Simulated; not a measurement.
## MgV2O6 (C2/m): the host for defect calculations

Before any defect goes in: MgV2O6 (C2/m) at rest, and how it screens a charge.

Main program and level: unnamed code; plane-wave PAW DFT, PBEsol; relaxation of the host's cell and atoms, in the first sound run; inputs show where later runs differ.

Most raw output is cut from this account.

## 1. Set-up

Symmetry: C2/m, No. 12, monoclinic system. Conventional cell: a = 9.767 Å, b = 3.535 Å, c = 7.055 Å, α = 90.00°, β = 106.12°, γ = 90.00°. Nearest to Mg lie 6 O at 2.03 to 2.22 Å. Nearest to V lie 5 O at 1.68 to 2.10 Å. O has 3 V at 1.88 to 2.10 Å nearest. O has 1 V at 1.68 Å and 1 Mg at 2.03 Å nearest. O has 1 V at 1.70 Å and 2 Mg at 2.22 Å nearest. Farther neighbours and most contacts between anions are not listed.

## 2. Host cell relaxation

Cell and atoms are relaxed together, until forces and stress fall under their thresholds.

cell/input.yaml

```yaml
crystal:
  lattice:
    - [4.883666, -1.767657, 0.0]
    - [4.883666, 1.767657, 0.0]
    - [-1.958528, 0.0, 6.77819]
  atoms:
    - { symbol: Mg, position: [0.0, 0.0, 0.5] }
    - { symbol: V, position: [0.778655, 0.778655, 0.823387] }
    - { symbol: V, position: [0.221345, 0.221345, 0.176613] }
    - { symbol: O, position: [0.286941, 0.286941, 0.917388] }
    - { symbol: O, position: [0.713059, 0.713059, 0.082612] }
    - { symbol: O, position: [0.076185, 0.076185, 0.259563] }
    - { symbol: O, position: [0.633129, 0.633129, 0.62314] }
    - { symbol: O, position: [0.923815, 0.923815, 0.740437] }
    - { symbol: O, position: [0.366871, 0.366871, 0.37686] }
basis:
  ecutwfc: 420
  xc_grid: 2
hamiltonian:
  xc: pbesol
kpoints:
  mp_grid: { grid: [8, 8, 4] }
scf:
  occupations: { method: fixed }
  max_iter: 100
relax:
  f_tol: 0.005
  max_steps: 60
  cell: {}
output:
  forces: true
  stress: true
checkpoint:
  write: "../cell.run"
  compress: false
  write_wavefunctions: false
  write_every: 100000
```

The run is started by

```
dft run input.yaml --threads 8 --pin off --max-ram 17899MiB --backend cpu --events-out ev --progress --plain --runs-dir out
```

Wall time 93 s (8 threads of Arm Neoverse V2, shared host); peak memory 0.8 GiB.

Relaxation path (22 of 36):

```
step  energy less that of the first step (eV)  largest force component (eV/Å)  pressure (GPa)  volume (Å³)
   1                                   0.0000                          1.2207           -8.74       117.03
   3                                  -0.2076                          0.0494            0.29       110.91
   4                                  -0.2100                          0.0324            0.03       110.77
   6                                  -0.2140                          0.0342           -0.08       110.56
   8                                  -0.2064                          0.1024            0.05       113.94
   9                                  -0.2033                          0.0648           -0.03       115.30
  11                                  -0.2054                          0.0251            0.01       115.02
  13                                  -0.2051                          0.0096           -0.02       115.13
  14                                  -0.2050                          0.0039            0.01       115.17
  16                                  -0.2033                          0.1152           -0.22       116.07
  18                                  -0.2040                          0.0132           -0.02       116.40
  19                                  -0.2037                          0.0105           -0.04       116.48
  21                                  -0.2121                          0.0023            0.12       116.46
  23                                  -0.2095                          0.0366           -0.09       117.49
  24                                  -0.2089                          0.0130           -0.03       117.66
  26                                  -0.2092                          0.0032            0.00       117.61
  28                                  -0.2141                          0.0293            0.08       118.03
  29                                  -0.2138                          0.0342           -0.10       118.13
  31                                  -0.2139                          0.0014            0.00       118.11
  33                                  -0.2159                          0.0080            0.04       118.23
  34                                  -0.2154                          0.0170           -0.02       118.35
 36*                                  -0.2166                          0.0019            0.00       118.34
```

Relaxation steps marked * repeat the geometry before them on a plane-wave basis chosen anew for their cell, so energy and pressure can jump there. Other such steps can lie between the rows shown. The log counts 5 steps on a newly chosen plane-wave basis, not all of them marked here; energy and pressure can jump at such steps. Relaxation step 10 was tried and not accepted.

The run keeps the 4 symmetry operations that it works with, so distortions that break them were not tested.

```
     cell as run  before  after  change
           a (Å)   5.194  5.231  +0.7 %
           b (Å)   5.194  5.231  +0.7 %
           c (Å)   7.055  6.990  -0.9 %
           α (°)  105.13  97.93  -6.9 %
           β (°)  105.13  97.93  -6.9 %
           γ (°)   39.80  38.71  -2.7 %
volume (Å³/atom)   13.00  13.15  +1.1 %
```

The atoms that moved most (Å, as changes of fractional coordinates times the final cell):

```
atom      dx     dy      dz  length
  O4  -0.596  0.000  -0.206   0.631
  O5   0.596  0.000   0.206   0.631
  O8  -0.319  0.000  -0.155   0.355
  O6   0.319  0.000   0.155   0.355
  V2  -0.313  0.000  -0.114   0.333
  V3   0.313  0.000   0.114   0.333
  O9   0.182  0.000  -0.004   0.182
  O7  -0.182  0.000   0.004   0.182
```

This step gave:

- pressure: 0.004802 GPa

The relaxation ends with a largest force component of 0.0019 eV/Å and a pressure of 0.00 GPa.

## 3. Dielectric tensors of the host

The response to a uniform electric field gives the electronic dielectric tensor.

This step: plane-wave PAW DFPT, PBEsol; dielectric tensors, Born charges and zone-centre modes of the host.

eps/input.yaml

```yaml
crystal:
  lattice:
    - [4.9236378145, -1.7337924589, 0.3425850254]
    - [4.9236378145, 1.7337924589, 0.3425850254]
    - [-1.4990738778, 0.0, 6.8271738635]
  atoms:
    - { symbol: Mg, position: [0.0, 0.0, 0.5] }
    - { symbol: V, position: [0.7448367545, 0.7448367545, 0.8101324489] }
    - { symbol: V, position: [0.2551632455, 0.2551632455, 0.1898675511] }
    - { symbol: O, position: [0.222789465, 0.222789465, 0.8936143216] }
    - { symbol: O, position: [0.777210535, 0.777210535, 0.1063856784] }
    - { symbol: O, position: [0.1115199026, 0.1115199026, 0.2786870852] }
    - { symbol: O, position: [0.6150706797, 0.6150706797, 0.6255937356] }
    - { symbol: O, position: [0.8884800974, 0.8884800974, 0.7213129148] }
    - { symbol: O, position: [0.3849293203, 0.3849293203, 0.3744062644] }
basis:
  ecutwfc: 420
hamiltonian:
  xc: pbesol
kpoints:
  mp_grid: { grid: [7, 7, 4] }
scf:
  occupations: { method: fixed }
  max_iter: 100
phonons:
  method: dfpt
  dielectric: true
  rigid_motions: translations
```

Elapsed: 3.2 min, on 8 threads; peak memory 2.5 GiB; 24 min of CPU time.

Electronic dielectric tensor:

```
3.48 0.00 0.09
0.00 4.84 0.00
0.09 0.00 3.99
```

Static dielectric tensor:

```
 8.33  0.00  2.99
 0.00 16.29  0.00
 2.99  0.00 10.77
```

The principal values of the electronic dielectric tensor are 3.46, 4.01 and 4.84. The principal values of the static dielectric tensor are 6.32, 12.78 and 16.29.

## 4. Defect free supercell relaxed in its symmetry

This cell, the one that will hold the defects, is built from the relaxed host. Its coarser k-points can move the atoms a little, so it is relaxed from the symmetric sites, as the reference for the test of stability.

This step: plane-wave PAW DFT, PBEsol; relaxation of the defect-free supercell in its symmetry.

System of this step: MgV2O6 (C2/m). Symmetry: C2/m, No. 12, monoclinic system. The conventional cell has a = 9.871 Å, b = 3.468 Å, c = 6.990 Å, α = 90.00°, β = 98.40°, γ = 90.00°. Nearest to Mg lie 6 O at 2.03 to 2.19 Å. V has 5 O at 1.63 to 2.05 Å nearest. O has 3 V at 1.85 to 2.05 Å nearest. Nearest to O lie 1 V at 1.63 Å and 1 Mg at 2.03 Å. Nearest to O lie 1 V at 1.68 Å and 2 Mg at 2.19 Å. Farther neighbours and most contacts between anions are not listed.

pristine.symmetric/input.yaml

```yaml
crystal:
  lattice:
    - [-1.4990738778, 3.4675849178, 6.8271738635]
    - [8.3482017513, 0.0, 7.5123439143]
    - [9.847275629, 3.4675849178, 0.6851700507]
  atoms:
    - { symbol: Mg, position: [0.25, 0.25, 0.25] }
    - { symbol: Mg, position: [0.25, 0.25, 0.75] }
    - { symbol: Mg, position: [0.75, 0.75, 0.25] }
    - { symbol: Mg, position: [0.75, 0.75, 0.75] }
    - { symbol: V, position: [0.0326478472, 0.7774846017, 0.4673521528] }
    - { symbol: V, position: [0.0326478472, 0.7774846017, 0.9673521528] }
    - { symbol: V, position: [0.5326478472, 0.2774846017, 0.4673521528] }
    - { symbol: V, position: [0.5326478472, 0.2774846017, 0.9673521528] }
[... 24 atom lines left out ...]
    - { symbol: O, position: [-0.0052615279, 0.3796677924, 0.5052615279] }
    - { symbol: O, position: [-0.0052615279, 0.3796677924, 1.0052615279] }
    - { symbol: O, position: [0.4947384721, 0.8796677924, 0.5052615279] }
    - { symbol: O, position: [0.4947384721, 0.8796677924, 1.0052615279] }
basis:
  ecutwfc: 420
  xc_grid: 2
hamiltonian:
  xc: pbesol
kpoints:
  mp_grid: { grid: [1, 1, 1] }
scf:
  occupations: { method: fermi_dirac, width: 0.01 }
  max_iter: 100
  lower_state_search: "off"
output:
  forces: true
relax:
  f_tol: 0.015
  max_steps: 60
  escape_saddle: false
checkpoint:
  write: "../pristine.symmetric.run"
  compress: false
  write_wavefunctions: false
  write_every: 100000
```

Run time: 7.3 s. Hardware: 8 threads; peak memory 0.71 GiB.

Step by step:

```
step  energy less that of the first step (eV)  largest force component (eV/Å)
   1                                   0.0000                          0.4201
   2                                  -0.0469                          0.2141
   3                                  -0.0753                          0.0807
   4                                  -0.0785                          0.2440
   5                                  -0.0849                          0.0979
   6                                  -0.0891                          0.0290
   7                                  -0.0898                          0.0023
```

Forces are held to the 16 operations that the run works with; a distortion that breaks them can't arise in this run.

The atoms that moved most (Å):

```
atom      dx     dy      dz  length
 O13   0.071  0.000  -0.019   0.073
 O15   0.071  0.000  -0.019   0.073
 O16   0.071  0.000  -0.019   0.073
 O14   0.071  0.000  -0.019   0.073
 O20  -0.071  0.000   0.019   0.073
 O19  -0.071  0.000   0.019   0.073
 O18  -0.071  0.000   0.019   0.073
 O17  -0.071  0.000   0.019   0.073
```

The relaxed structure:

```xyz
36
Lattice="-1.4991 3.4676 6.8272 8.3482 0.0000 7.5123 9.8473 3.4676 0.6852" Properties=species:S:1:pos:R:3 pbc="T T T"
Mg    4.1741    1.7338    3.7562
Mg    9.0977    3.4676    4.0988
Mg    7.5987    3.4676   10.9259
Mg   12.5223    5.2014   11.2685
V    11.0560    1.7338    6.3875
V    15.9797    3.4676    6.7301
V     6.1324    3.4676    6.0449
V    11.0560    5.2014    6.3875
V     5.6404    1.7338    8.6372
V    10.5640    3.4676    8.9797
V     0.7167    3.4676    8.2946
V     5.6404    5.2014    8.6372
O     5.8489    1.7338    6.5772
O    10.7726    3.4676    6.9198
O     0.9253    3.4676    6.2346
O     5.8489    5.2014    6.5772
O    10.8475    1.7338    8.4475
O    15.7711    3.4676    8.7901
O     5.9238    3.4676    8.1049
O    10.8475    5.2014    8.4475
O     5.5913    1.7338    2.3220
O    10.5149    3.4676    2.6646
O     9.0158    3.4676    9.4918
O    13.9395    5.2014    9.8344
O     0.1895    1.7338    4.3679
O     5.1131    3.4676    4.7105
O     3.6140    3.4676   11.5377
O     8.5377    5.2014   11.8803
O     2.7569    1.7338    5.1903
O     7.6806    3.4676    5.5329
O     6.1815    3.4676   12.3601
O    11.1051    5.2014   12.7027
O     8.1587    1.7338    3.1444
O    13.0824    3.4676    3.4870
O    11.5833    3.4676   10.3142
O    16.5070    5.2014   10.6568
```

The relaxation ends 2.5 meV an atom lower, with a largest force component of 0.0023 eV/Å.

## 5. Defect free supercell relaxed from displaced atoms

This step: plane-wave PAW DFT, PBEsol; relaxation of the defect-free supercell from random displacements, a test of the host's stability.

pristine.rattled/input.yaml, as its differences from pristine.symmetric/input.yaml of step 4:

```diff
@@ -57,6 +57,6 @@
   f_tol: 0.015
-  max_steps: 60
-  escape_saddle: false
+  max_steps: 120
+  random_displacement: { amplitude: 0.06, seed: 8286 }
 checkpoint:
-  write: "../pristine.symmetric.run"
+  write: "../pristine.rattled.run"
   compress: false
```

The job ended after 5.8 s (8 threads; peak memory 0.71 GiB; 39 s of CPU time).

Step by step:

```
step  energy less that of the first step (eV)  largest force component (eV/Å)
   1                                   0.0000                          3.1777
   2                                  -0.9542                          1.5546
   3                                  -1.3327                          0.1465
   4                                  -1.3423                          0.0148
   5                                  -1.3423                          0.0147
```

The atoms that moved most (Å, from the sites as typed, ahead of the random displacement, the mean shift of all atoms taken out):

```
atom      dx      dy      dz  length
 O16   0.075   0.001  -0.019   0.078
 O20  -0.075  -0.001   0.019   0.077
 O19  -0.073   0.000   0.018   0.075
 O15   0.073   0.000  -0.018   0.075
 O14   0.072  -0.001  -0.018   0.074
 O18  -0.072   0.001   0.018   0.074
 O17  -0.070   0.000   0.019   0.072
 O13   0.069   0.001  -0.019   0.071
```

Final coordinates:

```xyz
36
Lattice="-1.4991 3.4676 6.8272 8.3482 0.0000 7.5123 9.8473 3.4676 0.6852" Properties=species:S:1:pos:R:3 pbc="T T T"
Mg    4.1731    1.7439    3.7488
Mg    9.0967    3.4773    4.0919
Mg    7.5972    3.4775   10.9184
Mg   12.5211    5.2117   11.2612
V    11.0576    1.7433    6.3813
V    15.9799    3.4789    6.7231
V     6.1328    3.4776    6.0381
V    11.0546    5.2108    6.3817
V     5.6363    1.7443    8.6288
V    10.5613    3.4766    8.9724
V     0.7144    3.4777    8.2871
V     5.6394    5.2121    8.6285
O     5.8454    1.7444    6.5699
O    10.7726    3.4768    6.9138
O     0.9257    3.4774    6.2284
O     5.8522    5.2121    6.5698
O    10.8477    1.7434    8.4407
O    15.7691    3.4784    8.7817
O     5.9209    3.4779    8.0967
O    10.8428    5.2109    8.4404
O     5.5904    1.7447    2.3149
O    10.5122    3.4804    2.6566
O     9.0124    3.4740    9.4832
O    13.9344    5.2116    9.8234
O     0.1857    1.7432    4.3638
O     5.1144    3.4787    4.7029
O     3.6143    3.4773   11.5306
O     8.5409    5.2114   11.8726
O     2.7551    1.7433    5.1825
O     7.6817    3.4742    5.5276
O     6.1822    3.4821   12.3537
O    11.1076    5.2111   12.6987
O     8.1597    1.7443    3.1344
O    13.0800    3.4766    3.4796
O    11.5797    3.4777   10.3076
O    16.5013    5.2117   10.6498
```

The relaxation ends 37 meV an atom lower than the displaced start, with a largest force component of 0.015 eV/Å.

## 6. Host on a dense mesh

This step: plane-wave PAW DFT, PBEsol; single point of the defect-free host, a test of the k-point sampling.

System of this step: MgV2O6 (C2/m). Symmetry: C2/m, No. 12, monoclinic system. The conventional cell has a = 9.871 Å, b = 3.468 Å, c = 6.990 Å, α = 90.00°, β = 98.40°, γ = 90.00°. Mg has 6 O at 2.03 to 2.19 Å nearest. Nearest to V lie 5 O at 1.63 to 2.05 Å. Nearest to O lie 3 V at 1.85 to 2.05 Å. Nearest to O lie 1 V at 1.63 Å and 1 Mg at 2.03 Å. Nearest to O lie 1 V at 1.68 Å and 2 Mg at 2.19 Å. Farther neighbours and most contacts between anions are not listed.

dense/input.yaml, as its differences from eps/input.yaml of step 3:

```diff
@@ -17,2 +17,3 @@
   ecutwfc: 420
+  xc_grid: 2
 hamiltonian:
@@ -20,9 +21,11 @@
 kpoints:
-  mp_grid: { grid: [7, 7, 4] }
+  mp_grid: { grid: [9, 9, 4] }
 scf:
-  occupations: { method: fixed }
+  occupations: { method: fermi_dirac, width: 0.01 }
   max_iter: 100
-phonons:
-  method: dfpt
-  dielectric: true
-  rigid_motions: translations
+  lower_state_search: "off"
+checkpoint:
+  write: "../dense.run"
+  compress: false
+  write_wavefunctions: false
+  write_every: 100000
```

Wall time 3.2 s (8 threads); peak memory 0.78 GiB; 24 s of CPU time.

## 7. Defect free supercell at the zone centre

The supercell is run at the zone centre, to see how far that sampling misses the dense mesh.

System of this step: MgV2O6 (C2/m). It takes space group C2/m (No. 12, monoclinic). The conventional cell has a = 9.871 Å, b = 3.468 Å, c = 6.990 Å, α = 90.00°, β = 98.40°, γ = 90.00°. Nearest to Mg lie 6 O at 2.03 to 2.19 Å. Nearest to V lie 5 O at 1.63 to 2.05 Å. Nearest to O lie 3 V at 1.85 to 2.05 Å. Nearest to O lie 1 V at 1.63 Å and 1 Mg at 2.03 Å. O has 1 V at 1.68 Å and 2 Mg at 2.19 Å nearest. Farther neighbours and most contacts between anions are not listed.

pristine.sampling_gamma/input.yaml, as its differences from pristine.rattled/input.yaml of step 5:

```diff
@@ -53,10 +53,4 @@
   lower_state_search: "off"
-output:
-  forces: true
-relax:
-  f_tol: 0.015
-  max_steps: 120
-  random_displacement: { amplitude: 0.06, seed: 8286 }
 checkpoint:
-  write: "../pristine.rattled.run"
+  write: "../pristine.sampling_gamma.run"
   compress: false
```

The job ended after 1.5 s (8 threads; peak memory 0.69 GiB; 9.2 s of CPU time).

## 8. Defect free supercell at the quarter point

The supercell is run at one point off the zone centre, to see how far that sampling misses the dense mesh.

pristine.sampling_quarter/input.yaml, as its differences from pristine.sampling_gamma/input.yaml of step 7:

```diff
@@ -48,3 +48,3 @@
 kpoints:
-  mp_grid: { grid: [1, 1, 1] }
+  mp_grid: { grid: [1, 1, 1], shift: [0.25, 0.25, 0.25] }
 scf:
@@ -54,3 +54,3 @@
 checkpoint:
-  write: "../pristine.sampling_gamma.run"
+  write: "../pristine.sampling_quarter.run"
   compress: false
```

Run time: 1.6 s. Hardware: 8 threads; peak memory 0.91 GiB.

## 9. What came out

```yaml
primitive_cell_vectors_lengths: 5.231, 5.231, 6.990 Å
electronic_dielectric_constant: principal values (3.46, 4.01, 4.84)
static_dielectric_constant: principal values (6.32, 12.78, 16.29)
gap_on_the_k_mesh_of_the_response_run_pbesol: 2.56 eV
supercell_relaxed_in_its_symmetry_less_the_displaced_and_relaxed_one: 0.000 eV
energy_an_atom_at_the_zone_centre_alone_less_that_on_the_dense_mesh: -0.031 eV
energy_an_atom_at_one_point_at_less_that_on_the_dense_mesh: -0.004 eV
```

Step 4: From the first step to the last the energy fell by 0.090 eV, and the largest move was 0.07 Å (O13 and 7 other atoms alike). Step 5: The energy fell by 1.342 eV from the randomly displaced start; against the sites as typed, O16 ends farthest off, by 0.08 Å, once the mean shift is taken out. The displaced cell ends within 0.01 eV of the symmetric one relaxed in its symmetry, so no lower structure shows in this supercell. The k-mesh can miss the band edges, so this gap is an upper bound at this level. All at zero temperature.

[Logs are printed without paths, hosts, clocks, repeated set-up lines and the standing remarks that a program may print on its own settings, such as how far it seeks lower states.]

[Hosts, paths, dates, database ids (printed as entryN), source tags and the programs' standing remarks are cut or masked in the printed files.]

[Runs of the host that timed out are not shown.]

[For some hosts the program warned that the k-mesh of the response run may be too coarse for force constants and the static dielectric constant; such warnings are not always shown.]
